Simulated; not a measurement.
# Charge state 0 of Cs_i (6-fold void) in CsCaF3 (Pm-3m)

Aim: the structure, spin and electronic states of Cs_i (6-fold void) in CsCaF3 (Pm-3m) with charge 0. The model is a cell of 60 host atoms with 1 Cs put in.

Calculated with an electronic-structure code; plane-wave PAW DFT, PBEsol; relaxation and single points of a defect supercell.

## (1) The structure

The cell holds 61 atoms: 13 Cs, 12 Ca and 36 F. Its edges and angles: a = 10.048 Å, b = 12.710 Å, c = 8.987 Å, α = 90.0°, β = 90.0°, γ = 108.4°. It derives from CsCaF3 (space group Pm-3m). Nearest the centre at fractional (0.667, 0.667, 0.250): Cs61 at 0.00 Å, F39 at 2.25 Å, F42 at 2.25 Å, Cs48 at 2.25 Å, Cs33 at 2.25 Å, F41 at 2.25 Å, F38 at 2.25 Å, Ca36 at 3.18 Å.

Coordinates:

```xyz
61
Lattice="8.9875 4.4937 0.0000 -8.9875 8.9875 0.0000 0.0000 0.0000 8.9875" Properties=species:S:1:pos:R:3 pbc="T T T"
Cs    0.0000    0.0000    0.0000
Cs    0.0000    4.4937    0.0000
Cs    4.4937    4.4937    0.0000
Ca   -2.2469    2.2469    2.2469
Ca    2.2469    2.2469    2.2469
Ca    2.2469    6.7406    2.2469
F     0.0000    2.2469    2.2469
F     4.4937    2.2469    2.2469
F     4.4937    6.7406    2.2469
F    -2.2469    4.4937    2.2469
F     2.2469    4.4937    2.2469
F     6.7406    4.4937    2.2469
F    -2.2469    2.2469    0.0000
F     2.2469    2.2469    0.0000
F     2.2469    6.7406    0.0000
Cs    0.0000    0.0000    4.4937
Cs    0.0000    4.4937    4.4937
Cs    4.4937    4.4937    4.4937
Ca   -2.2469    2.2469    6.7406
Ca    2.2469    2.2469    6.7406
Ca    2.2469    6.7406    6.7406
F     0.0000    2.2469    6.7406
F     4.4937    2.2469    6.7406
F     4.4937    6.7406    6.7406
F    -2.2469    4.4937    6.7406
F     2.2469    4.4937    6.7406
F     6.7406    4.4937    6.7406
F    -2.2469    2.2469    4.4937
F     2.2469    2.2469    4.4937
F     2.2469    6.7406    4.4937
Cs   -4.4937    4.4937    0.0000
Cs   -4.4937    8.9875    0.0000
Cs    0.0000    8.9875    0.0000
Ca   -6.7406    6.7406    2.2469
Ca   -2.2469    6.7406    2.2469
Ca   -2.2469   11.2343    2.2469
F    -4.4937    6.7406    2.2469
F     0.0000    6.7406    2.2469
F     0.0000   11.2343    2.2469
F    -6.7406    8.9875    2.2469
F    -2.2469    8.9875    2.2469
F     2.2469    8.9875    2.2469
F    -6.7406    6.7406    0.0000
F    -2.2469    6.7406    0.0000
F    -2.2469   11.2343    0.0000
Cs   -4.4937    4.4937    4.4937
Cs   -4.4937    8.9875    4.4937
Cs    0.0000    8.9875    4.4937
Ca   -6.7406    6.7406    6.7406
Ca   -2.2469    6.7406    6.7406
Ca   -2.2469   11.2343    6.7406
F    -4.4937    6.7406    6.7406
F     0.0000    6.7406    6.7406
F     0.0000   11.2343    6.7406
F    -6.7406    8.9875    6.7406
F    -2.2469    8.9875    6.7406
F     2.2469    8.9875    6.7406
F    -6.7406    6.7406    4.4937
F    -2.2469    6.7406    4.4937
F    -2.2469   11.2343    4.4937
Cs    0.0000    8.9875    2.2469
```

The host's dielectric constants go in as inputs: 2.41 for the electrons alone, 9.75 with the ions, from a response run on this crystal (DFPT, PBEsol) at that run's own cell.

The cell's shortest repeat is 9.0 Å.

The total moment is held at 1 μB.

## (2) Relaxing the atoms, PBEsol

Each atom starts 0.05 Å or so off its site in a random direction: a symmetric start keeps its symmetry, and would miss off-centre moves and Jahn–Teller distortions. Forces are taken at one point at (¼, ¼, ¼). The electron count is odd, so at least one spin is unpaired; this run locks the moment at 1 μB.

q0_M1.relax/input.yaml

```yaml
crystal:
  lattice:
    - [8.98746522, 4.49373261, 0.0]
    - [-4.49373261, 4.49373261, 0.0]
    - [0.0, 0.0, 4.49373261]
  atoms:
    - { symbol: Cs, position: [0.0, 0.0, 0.0] }
    - { symbol: Cs, position: [0.33333333, 0.66666667, 0.0] }
    - { symbol: Cs, position: [0.66666667, 0.33333333, 0.0] }
    - { symbol: Ca, position: [0.0, 0.5, 0.5] }
    - { symbol: Ca, position: [0.33333333, 0.16666667, 0.5] }
    - { symbol: Ca, position: [0.66666667, 0.83333333, 0.5] }
    - { symbol: F, position: [0.16666667, 0.33333333, 0.5] }
    - { symbol: F, position: [0.5, 0.0, 0.5] }
    - { symbol: F, position: [0.83333333, 0.66666667, 0.5] }
    - { symbol: F, position: [0.16666667, 0.83333333, 0.5] }
    - { symbol: F, position: [0.5, 0.5, 0.5] }
    - { symbol: F, position: [0.83333333, 0.16666667, 0.5] }
    - { symbol: F, position: [0.0, 0.5, 0.0] }
    - { symbol: F, position: [0.33333333, 0.16666667, 0.0] }
    - { symbol: F, position: [0.66666667, 0.83333333, 0.0] }
  supercell: [1, 2, 2]
  defects:
    - { interstitial: { symbol: Cs, position: [0.666667, 0.666667, 0.25] } }
basis:
  ecutwfc: 420
  xc_grid: 2
hamiltonian:
  xc: pbesol
kpoints:
  mp_grid: { grid: [1, 1, 1], shift: [0.25, 0.25, 0.25] }
magnetization:
  spin_polarized: true
  initial_magnetization: 1
  spin_locking: { lock_magnetization: hard }
scf:
  occupations: { method: fixed }
  max_iter: 100
output:
  forces: true
  charged_corrections: { epsilon: 2.41, static_epsilon: 9.75 }
relax:
  f_tol: 0.02
  max_steps: 80
  random_displacement: { amplitude: 0.05, seed: 3601 }
checkpoint:
  write: "../q0_M1.relax.run"
  compress: false
  write_wavefunctions: true
  write_every: 100000
```

Started as:

```sh
dft run input.yaml --threads 4 --pin off --max-ram 7536MiB --backend cpu --events-out ev --progress --plain --runs-dir out
```

Numbers of over 12 decimals in the logs are rounded to 6 here.

Log:

```text
[... repeated set-up lines and file paths are left out, and long positions are rounded to six places ...]
Engine: dft, aarch64-unknown-linux-gnu
Pseudopotentials: kind: paw
Pseudopotential: Cs, paw, valence charge 9, recommended cutoff 420 eV (normal), Cs.paw
Pseudopotential: Ca, paw, valence charge 10, recommended cutoff 420 eV (normal), Ca.paw
Pseudopotential: F, paw, valence charge 7, recommended cutoff 420 eV (normal), F.paw
Functional definition: PBEsol
  exchange = pbesol_x
  correlation = pbesol_c
Crystal: 61 atoms, lattice volume = 1088.937 Å³
Basis set: ecut = 420 eV, 21293 PW (Γ), exchange–correlation on 144×180×128 points (8 copies of the dense FFT grid, shifted against one another)
Bands: 306, of which v1, the nominal top of the filled ones, is band 245 counted from 1 (244 counted from 0)
Symmetry: 1 space group operations
k-points: 1
Non-local potential: Cs, projectors of the file, l = 0: 3, l = 1: 2, l = 2: 2, l = 3: 2
Non-local potential: Ca, projectors of the file, l = 0: 3, l = 1: 2, l = 2: 2
Non-local potential: F, projectors of the file, l = 0: 2, l = 1: 2, l = 2: 1
PAW form: soft (Blöchl's): semilocal exchange-correlation on the pseudo side does not see the compensation charge
PAW frozen core: Cs, regenerated for the run's functional, and the local potential with it (the file was generated under x = pbe(κ = 0.804, μ = 0.219515), c = pbe(β = 0.066725))
PAW frozen core: Ca, regenerated for the run's functional, and the local potential with it (the file was generated under x = pbe(κ = 0.804, μ = 0.219515), c = pbe(β = 0.066725))
PAW frozen core: F, regenerated for the run's functional, and the local potential with it (the file was generated under x = pbe(κ = 0.804, μ = 0.219515), c = pbe(β = 0.066725))
PAW one-centre angular grid: Cs, 194 points (default); XC on 64 Gauss nodes
PAW one-centre angular grid: Ca, 110 points (default); XC on 64 Gauss nodes
PAW one-centre angular grid: F, 110 points (default); XC on 64 Gauss nodes
Initial density: superposition of atomic densities (chi_scale 0.1, normalization cell, long waves kept (reshape's long-wave potential 0.45 eV rms))
Starting moments: Σ|m| = 1 μB on 61 of 61 sites
Initial wavefunctions: pseudopotential atomic-orbital guess
Functional: x = pbesol(κ = 0.804, μ = 0.123457), c = pbesol(β = 0.046)
SCF iter   1: F=—  HF=-123144.303167 eV  |F-HF|=—  |Δ(HF+E_count)|=         —  Δρ=1.07e-1 (↑1.05e-1 ↓1.07e-1)  dr2=5.75e2  dr2_m=2.29e-1  M=1.000 μB ∫|m|=1.080 μB  β_m=0.30  ethr=3.10e-3  ⟨swp⟩=7.0  Hψ=3046  notcnv=0  defer=118
preconditioner: auto → Resta (q_TF=auto, 2.387 Å⁻¹)  ε∞=4.3  [insulator: Δε(μ)=0.028 eV  Ē_g=11.700 eV  n_scr=252 (ndim 8)  ℏωp=21.3 eV  f_vac=0.000  ε∞_Penn≈4.3]
spin=Collinear: Resta preconditioning applied to the charge; magnetization (m = ρ↑ − ρ↓) channel mixes plain (no charge-response kernel on spin).
SCF iter   2: F=—  HF=-123052.136225 eV  |F-HF|=—  |Δ(HF+E_count)|=    9.22e1  Δρ=2.09e-2 (↑2.09e-2 ↓2.08e-2)  dr2=3.00e1  dr2_m=8.83e-2  M=1.000 μB ∫|m|=1.091 μB  β_m=0.32  ethr=3.10e-3  ⟨swp⟩=5.0  Hψ=1392  notcnv=0  defer=118
SCF iter   3: F=—  HF=-123046.223138 eV  |F-HF|=—  |Δ(HF+E_count)|=    5.91e0  Δρ=1.24e-2 (↑1.24e-2 ↓1.23e-2)  dr2=1.15e1  dr2_m=3.74e-2  M=1.000 μB ∫|m|=1.070 μB  β_m=0.53  ethr=3.10e-3  ⟨swp⟩=3.0  Hψ=1118  notcnv=0  defer=117
SCF iter   4: F=—  HF=-123042.936948 eV  |F-HF|=—  |Δ(HF+E_count)|=    3.29e0  Δρ=4.97e-3 (↑4.93e-3 ↓4.97e-3)  dr2=1.29e0  dr2_m=1.84e-3  M=1.000 μB ∫|m|=1.057 μB  β_m=0.54  ethr=2.35e-3  ⟨swp⟩=4.0  Hψ=1169  notcnv=0  defer=117
SCF iter   5: F=—  HF=-123042.730409 eV  |F-HF|=—  |Δ(HF+E_count)|=   2.07e-1  Δρ=2.28e-3 (↑2.28e-3 ↓1.93e-3)  dr2=1.38e-1  dr2_m=5.24e-3  M=1.000 μB ∫|m|=1.048 μB  β_m=0.73  ethr=2.64e-4  ⟨swp⟩=4.0  Hψ=1593  notcnv=0  defer=119
SCF iter   6: F=—  HF=-123042.788388 eV  |F-HF|=—  |Δ(HF+E_count)|=   5.80e-2  Δρ=8.93e-4 (↑8.93e-4 ↓7.89e-4)  dr2=3.09e-2  dr2_m=6.21e-4  M=1.000 μB ∫|m|=1.046 μB  β_m=0.70  ethr=2.82e-5  ⟨swp⟩=5.5  Hψ=982  notcnv=0  defer=119
SCF iter   7: F=—  HF=-123042.792388 eV  |F-HF|=—  |Δ(HF+E_count)|=   4.00e-3  Δρ=3.08e-4 (↑3.08e-4 ↓2.55e-4)  dr2=3.40e-3  dr2_m=7.49e-5  M=1.000 μB ∫|m|=1.046 μB  β_m=0.82  ethr=6.32e-6  ⟨swp⟩=4.0  Hψ=1050  notcnv=0  defer=119
SCF iter   8: F=—  HF=-123042.796182 eV  |F-HF|=—  |Δ(HF+E_count)|=   3.79e-3  Δρ=2.48e-4 (↑2.48e-4 ↓2.26e-4)  dr2=1.55e-3  dr2_m=1.62e-5  M=1.000 μB ∫|m|=1.046 μB  β_m=0.73  ethr=6.94e-7  ⟨swp⟩=3.0  Hψ=1055  notcnv=0  defer=119
SCF iter   9: F=—  HF=-123042.796028 eV  |F-HF|=—  |Δ(HF+E_count)|=   1.54e-4  Δρ=4.77e-5 (↑4.77e-5 ↓3.82e-5)  dr2=9.30e-5  dr2_m=2.54e-6  M=1.000 μB ∫|m|=1.045 μB  β_m=0.86  ethr=3.17e-7  ⟨swp⟩=2.0  Hψ=965  notcnv=0  defer=119
SCF iter  10: F=—  HF=-123042.796057 eV  |F-HF|=—  |Δ(HF+E_count)|=   2.92e-5  Δρ=2.71e-5 (↑2.71e-5 ↓1.61e-5)  dr2=1.53e-5  dr2_m=1.15e-6  M=1.000 μB ∫|m|=1.045 μB  β_m=0.93  ethr=1.90e-8  ⟨swp⟩=3.0  Hψ=989  notcnv=0  defer=119
SCF iter  11: F=—  HF=-123042.796062 eV  |F-HF|=—  |Δ(HF+E_count)|=   4.74e-6  Δρ=1.90e-5 (↑1.90e-5 ↓1.82e-5)  dr2=8.84e-6  dr2_m=9.98e-8  M=1.000 μB ∫|m|=1.045 μB  β_m=0.81  ethr=2.04e-9  ⟨swp⟩=5.0  Hψ=1729  notcnv=0
SCF iter  12: F=—  HF=-123042.796060 eV  |F-HF|=—  |Δ(HF+E_count)|=   1.62e-6  Δρ=8.17e-6 (↑8.17e-6 ↓4.78e-6)  dr2=1.62e-6  dr2_m=8.72e-8  M=1.000 μB ∫|m|=1.045 μB  β_m=0.88  ethr=1.81e-9  ⟨swp⟩=4.0  Hψ=1574  notcnv=0
SCF iter  13: F=-123042.796060 eV  HF=-123042.796060 eV  |F-HF|=8.03e-8  |Δ(HF+E_count)|=   1.23e-7  Δρ=2.04e-6 (↑2.04e-6 ↓1.52e-6)  dr2=1.65e-7  dr2_m=3.95e-9  M=1.000 μB ∫|m|=1.045 μB  ethr=3.31e-10  ⟨swp⟩=3.5  Hψ=1489  notcnv=0
SCF 1 converged in 13 iterations: F = -123042.796060 eV  dr2 = 1.65e-7
  greatest PAW one-centre occupation: 0.996 electrons in one spin orbital (limit 2), on the Ca atom at site 50 (counted from 0), in its partial waves of l = 0
relax step   1: F+E_penalty+E_count = -123042.79605995 eV  Δ(F+E_penalty+E_count) = +0.000e0 eV  max|allowed force component| = 2.390e1 eV/Å  Δτ_max = 0.0000 Å  (13 SCF iters, dr2 threshold 1.00e-5 eV, accepted)
[... the SCF cycles and remarks between the steps are left out from here to the last step ...]
relax step   2: F+E_penalty+E_count = -123049.85032525 eV  Δ(F+E_penalty+E_count) = -7.054e0 eV  max|allowed force component| = 1.234e1 eV/Å  Δτ_max = 0.1969 Å  (8 SCF iters, dr2 threshold 1.00e-4 eV, accepted)
relax step   3: F+E_penalty+E_count = -123054.76610204 eV  Δ(F+E_penalty+E_count) = -4.916e0 eV  max|allowed force component| = 6.021e0 eV/Å  Δτ_max = 0.1994 Å  (7 SCF iters, dr2 threshold 1.00e-4 eV, accepted)
[...]
relax step   8: F+E_penalty+E_count = -123058.35972445 eV  Δ(F+E_penalty+E_count) = -2.535e-2 eV  max|allowed force component| = 5.952e-2 eV/Å  Δτ_max = 0.0309 Å  (7 SCF iters, dr2 threshold 5.78e-7 eV, accepted)
relax step   9: F+E_penalty+E_count = -123058.41126629 eV  Δ(F+E_penalty+E_count) = -5.154e-2 eV  max|allowed force component| = 1.742e-1 eV/Å  Δτ_max = 0.2000 Å  (9 SCF iters, dr2 threshold 1.36e-6 eV, accepted)
relax step  10: F+E_penalty+E_count = -123058.40078198 eV  Δ(F+E_penalty+E_count) = +1.048e-2 eV  max|allowed force component| = 3.536e-1 eV/Å  Δτ_max = 0.1867 Å  (7 SCF iters, dr2 threshold 1.16e-5 eV, rejected (line search))
relax step  11: F+E_penalty+E_count = -123058.43603414 eV  Δ(F+E_penalty+E_count) = -2.477e-2 eV  max|allowed force component| = 6.260e-2 eV/Å  Δτ_max = 0.0801 Å  (9 SCF iters, accepted)
relax step  12: F+E_penalty+E_count = -123058.44637303 eV  Δ(F+E_penalty+E_count) = -1.034e-2 eV  max|allowed force component| = 8.831e-2 eV/Å  Δτ_max = 0.1000 Å  (9 SCF iters, dr2 threshold 5.06e-7 eV, accepted)
relax step  13: F+E_penalty+E_count = -123058.45176539 eV  Δ(F+E_penalty+E_count) = -5.392e-3 eV  max|allowed force component| = 5.802e-2 eV/Å  Δτ_max = 0.0203 Å  (7 SCF iters, dr2 threshold 1.01e-6 eV, accepted)
relax step  14: F+E_penalty+E_count = -123058.43490214 eV  Δ(F+E_penalty+E_count) = +1.686e-2 eV  max|allowed force component| = 2.159e-1 eV/Å  Δτ_max = 0.1217 Å  (9 SCF iters, dr2 threshold 1.45e-6 eV, rejected (line search))
relax step  15: F+E_penalty+E_count = -123058.45575730 eV  Δ(F+E_penalty+E_count) = -3.992e-3 eV  max|allowed force component| = 2.771e-2 eV/Å  Δτ_max = 0.0540 Å  (9 SCF iters, accepted)
relax step  16: F+E_penalty+E_count = -123058.45724937 eV  Δ(F+E_penalty+E_count) = -1.492e-3 eV  max|allowed force component| = 2.152e-2 eV/Å  Δτ_max = 0.0373 Å  (8 SCF iters, accepted)
SCF iter   1: F=—  HF=-123058.461370 eV  |F-HF|=—  |Δ(HF+E_count)|=         —  Δρ=6.72e-4 (↑6.72e-4 ↓6.42e-4)  dr2=1.32e-2  dr2_m=3.23e-5  M=1.000 μB ∫|m|=1.039 μB  β_m=0.30  ethr=2.79e-5  ⟨swp⟩=6.0  Hψ=1253  notcnv=0  defer=119
SCF iter   2: F=—  HF=-123058.458653 eV  |F-HF|=—  |Δ(HF+E_count)|=   2.72e-3  Δρ=4.47e-4 (↑4.47e-4 ↓4.26e-4)  dr2=6.18e-3  dr2_m=1.68e-5  M=1.000 μB ∫|m|=1.039 μB  β_m=0.60  ethr=2.70e-6  ⟨swp⟩=1.5  Hψ=655  notcnv=0  defer=119
SCF iter   3: F=—  HF=-123058.456407 eV  |F-HF|=—  |Δ(HF+E_count)|=   2.25e-3  Δρ=4.84e-5 (↑4.78e-5 ↓4.84e-5)  dr2=8.50e-5  dr2_m=4.77e-7  M=1.000 μB ∫|m|=1.040 μB  β_m=0.69  ethr=1.26e-6  ⟨swp⟩=2.5  Hψ=943  notcnv=0  defer=119
SCF iter   4: F=—  HF=-123058.458429 eV  |F-HF|=—  |Δ(HF+E_count)|=   2.02e-3  Δρ=2.65e-5 (↑2.65e-5 ↓2.62e-5)  dr2=2.13e-5  dr2_m=9.19e-8  M=1.000 μB ∫|m|=1.040 μB  β_m=0.67  ethr=1.74e-8  ⟨swp⟩=2.5  Hψ=964  notcnv=0  defer=117
SCF iter   5: F=—  HF=-123058.458427 eV  |F-HF|=—  |Δ(HF+E_count)|=   1.41e-6  Δρ=7.89e-6 (↑7.89e-6 ↓7.71e-6)  dr2=3.11e-6  dr2_m=1.96e-8  M=1.000 μB ∫|m|=1.040 μB  β_m=0.75  ethr=4.36e-9  ⟨swp⟩=2.0  Hψ=963  notcnv=0  defer=117
SCF iter   6: F=—  HF=-123058.458428 eV  |F-HF|=—  |Δ(HF+E_count)|=   6.79e-7  Δρ=2.57e-6 (↑2.57e-6 ↓2.55e-6)  dr2=2.21e-7  dr2_m=9.32e-10  M=1.000 μB ∫|m|=1.040 μB  β_m=0.87  ethr=6.36e-10  ⟨swp⟩=2.0  Hψ=899  notcnv=0  defer=117
SCF iter   7: F=-123058.458428 eV  HF=-123058.458428 eV  |F-HF|=1.79e-9  |Δ(HF+E_count)|=   1.23e-7  Δρ=8.91e-7 (↑8.77e-7 ↓8.91e-7)  dr2=2.56e-8  dr2_m=1.27e-10  M=1.000 μB ∫|m|=1.040 μB  ethr=2.04e-11  ⟨swp⟩=3.5  Hψ=1567  notcnv=0
SCF 17 converged in 7 iterations: F = -123058.458428 eV  dr2 = 2.56e-8
relax step  17: F+E_penalty+E_count = -123058.45842820 eV  Δ(F+E_penalty+E_count) = -1.179e-3 eV  max|allowed force component| = 1.705e-2 eV/Å  Δτ_max = 0.0352 Å  (7 SCF iters, accepted)
NSCF: frozen V_eff on 1 k-points
the band table was solved once a step of the walk had ended and its energy, with any forces and stress, was formed, with the checks that follow a solve (2736 applications of the Hamiltonian). They found nothing against the state; [...]
SCF converged after 7 iterations
Stability checked in part: among states of this total moment the steps that led to this state did not find it unstable. No probe was made; neither looks for a lower state of another moment (fixed_total_moment; see scf.lower_state_search)
Magnetization: 1.0000 μB (245.0000 up, 244.0000 down)
Absolute magnetization: 1.0446 μB (∫|ρ↑−ρ↓|, with the PAW one-centre terms)
Spin contamination: 0.0012 ħ² per cell (⟨S²⟩ above its minimum at these occupations)
Per-site moments (μB) at R_I (Å): [(0.000303586, 1.178775), (0.0031991, 1.252595), (0.000108891, 1.230713), [... 58 left out ...]
Free energy (F): -123058.458428 eV
Harris-Foulkes:  -123058.458428 eV  (|F-HF|=1.79e-9)
Internal energy: -123058.458428 eV  (E = F + TS)
E sigma→0 (E₀):  -123058.458428 eV
Fermi energy:    9.926809 (↑ 9.926809, ↓ 3.509131) eV
--- Per-component energies (eV) ---
  E_band       = -2813.338641
  E_kinetic    = 12674.987289
  E_local      = -34011.494619  (includes V_loc(G=0)·N_el)
  E_nonlocal   = 3837.070418
  E_hartree    = 12755.502290
  E_xc         = -6752.656272
  E_vxc        = -7396.717561  (∫ρ·V_xc dr)
  E_paw        = -81798.228292  (= ΣΔE_a)
  E_vpaw       = -3428.257477  (= ΣTr[D̂ρ^β])
  E_aug_tail   = 0.073174  (compensation charges beyond the density's cutoff)
  E_ewald      = -29768.539964
  E_core_change = 4.827548  (= ΣΔE_core)
  E_smearing   = -0.000000  (= −TS)
  E_closure    = -0.000000  (closes the sum)
  Σ components = -123058.458428   (vs F -123058.458428, Δ=0.00e0)
--- Forces (eV/Å), atoms counted from 1 ---
  atom   1  Cs    -0.00086405     0.00064799     0.00143221
  atom   2  Cs     0.00278477    -0.00073497     0.00052107
  [... 3 atoms left out ...]
  atom   6  Ca    -0.00020581     0.00001496     0.00422224
  [... 26 atoms left out ...]
  atom  33  Cs     0.00195603    -0.00409877    -0.00486029
  atom  34  Ca     0.00425304     0.00248860    -0.00108296
  [... 1 atom left out ...]
  atom  36  Ca     0.00341773    -0.00764275    -0.00600072
  [... 1 atom left out ...]
  atom  38  F     -0.00189455    -0.00315980    -0.00522176
  atom  39  F     -0.00271995     0.00947400    -0.00769674
  [... 1 atom left out ...]
  atom  41  F     -0.00045214     0.00629864     0.00019939
  atom  42  F     -0.00116483     0.00090357    -0.00093910
  [... 5 atoms left out ...]
  atom  48  Cs     0.00990784    -0.00270222     0.01704982
  [... 12 atoms left out ...]
  atom  61  Cs     0.00113838    -0.00747740     0.00436850
  max |Σ_I F_I| component: 2.83e-5 eV/Å
--- Band table (eV) ---
  k-point 0 ↑: bands = ["-32.5506", "-32.4978", "-32.4798", "-32.4258", [... 298 left out ...] "12.9823", "13.0300", "13.0628", "13.0889"]
  k-point 0 ↓: bands = ["-32.5481", "-32.4915", "-32.4657", "-32.4253", [... 298 left out ...] "12.9980", "13.0500", "13.0861", "13.1201"]
--- Relaxed structure (17 steps of the walk, 15 accepted, 0 SCFs on fresh bases) ---
  F+E_penalty+E_count = -123058.45842820 eV   max|allowed force component| = 1.705e-2 eV/Å
  atoms:
    - { symbol: Cs, position: [0.005483, 0.004853, -0.004275] }
    - { symbol: Cs, position: [0.332120, 0.335050, 0.004785] }
    [... 3 atoms left out ...]
    - { symbol: Ca, position: [0.662918, 0.412610, 0.251770] }
    [... 26 atoms left out ...]
    - { symbol: Cs, position: [0.707245, 0.655046, -0.069051] }
    - { symbol: Ca, position: [0.002622, 0.755391, 0.250645] }
    [... 1 atom left out ...]
    - { symbol: Ca, position: [0.666291, 0.939029, 0.249480] }
    [... 1 atom left out ...]
    - { symbol: F, position: [0.479915, 0.478907, 0.267979] }
    - { symbol: F, position: [0.867167, 0.872178, 0.241344] }
    [... 1 atom left out ...]
    - { symbol: F, position: [0.443634, 0.789284, 0.253522] }
    - { symbol: F, position: [0.827805, 0.584065, 0.244770] }
    [... 5 atoms left out ...]
    - { symbol: Cs, position: [0.681365, 0.642807, 0.571306] }
    [... 12 atoms left out ...]
    - { symbol: Cs, position: [0.633522, 0.697314, 0.249313] }
```

Run time: 9.8 min. Hardware: 4 threads of Arm Neoverse V1, shared host; peak memory 3.5 GiB.

Step by step:

| step | energy less that of the first step (eV) | largest force component (eV/Å) |
| --- | --- | --- |
| 1 | 0.0000 | 23.8957 |
| 2 | -7.0543 | 12.3383 |
| 3 | -11.9700 | 6.0213 |
| 4 | -14.6098 | 1.9093 |
| 5 | -15.4623 | 0.4643 |
| 6 | -15.5064 | 0.1137 |
| 7 | -15.5383 | 0.0961 |
| 8 | -15.5637 | 0.0595 |
| 9 | -15.6152 | 0.1742 |
| 10 | -15.6047 | 0.3536 |
| 11 | -15.6400 | 0.0626 |
| 12 | -15.6503 | 0.0883 |
| 13 | -15.6557 | 0.0580 |
| 14 | -15.6388 | 0.2159 |
| 15 | -15.6597 | 0.0277 |
| 16 | -15.6612 | 0.0215 |
| 17 | -15.6624 | 0.0170 |

Relaxation steps 10, 14 were tried and not accepted.

The atoms that moved most (Å, from the sites as typed, ahead of the random displacement, the mean shift of all atoms taken out):

| atom | dx | dy | dz | length |
| --- | --- | --- | --- | --- |
| F41 | -0.857 | 0.098 | 0.029 | 0.863 |
| Cs33 | 0.472 | 0.076 | -0.623 | 0.785 |
| Cs48 | 0.349 | -0.150 | 0.638 | 0.743 |
| Cs61 | -0.570 | 0.125 | -0.009 | 0.584 |
| F39 | -0.042 | 0.499 | -0.080 | 0.507 |
| F44 | -0.281 | -0.367 | -0.034 | 0.463 |
| F57 | 0.394 | -0.039 | -0.054 | 0.399 |
| F38 | 0.012 | -0.282 | 0.159 | 0.324 |

The largest force component ends at 0.0171 eV/Å, within the tolerance of 0.02 eV/Å. The energy fell by 15.66 eV, counted from the randomly displaced start.

Neighbours of Cs61 at the end:

| atom | distance (Å) |
| --- | --- |
| F41 | 2.534 |
| F39 | 2.675 |
| F38 | 2.722 |
| F42 | 2.768 |
| Ca36 | 2.985 |
| Ca35 | 3.037 |
| Cs33 | 3.046 |
| Cs48 | 3.049 |

(Continued in part 2 of 2.)

[Logs are printed without paths, hosts, clocks, repeated set-up lines and the standing remarks that a program may print on its own settings, such as how far it seeks lower states.]

[Hosts, paths, dates, database ids (printed as entryN), source tags and the programs' standing remarks are cut or masked in the printed files.]

[A defect's name tells the site on which it was built; relaxed atoms can leave that site.]

[For some hosts the program warned that the k-mesh of the response run may be too coarse for force constants and the static dielectric constant; such warnings are not shown here.]
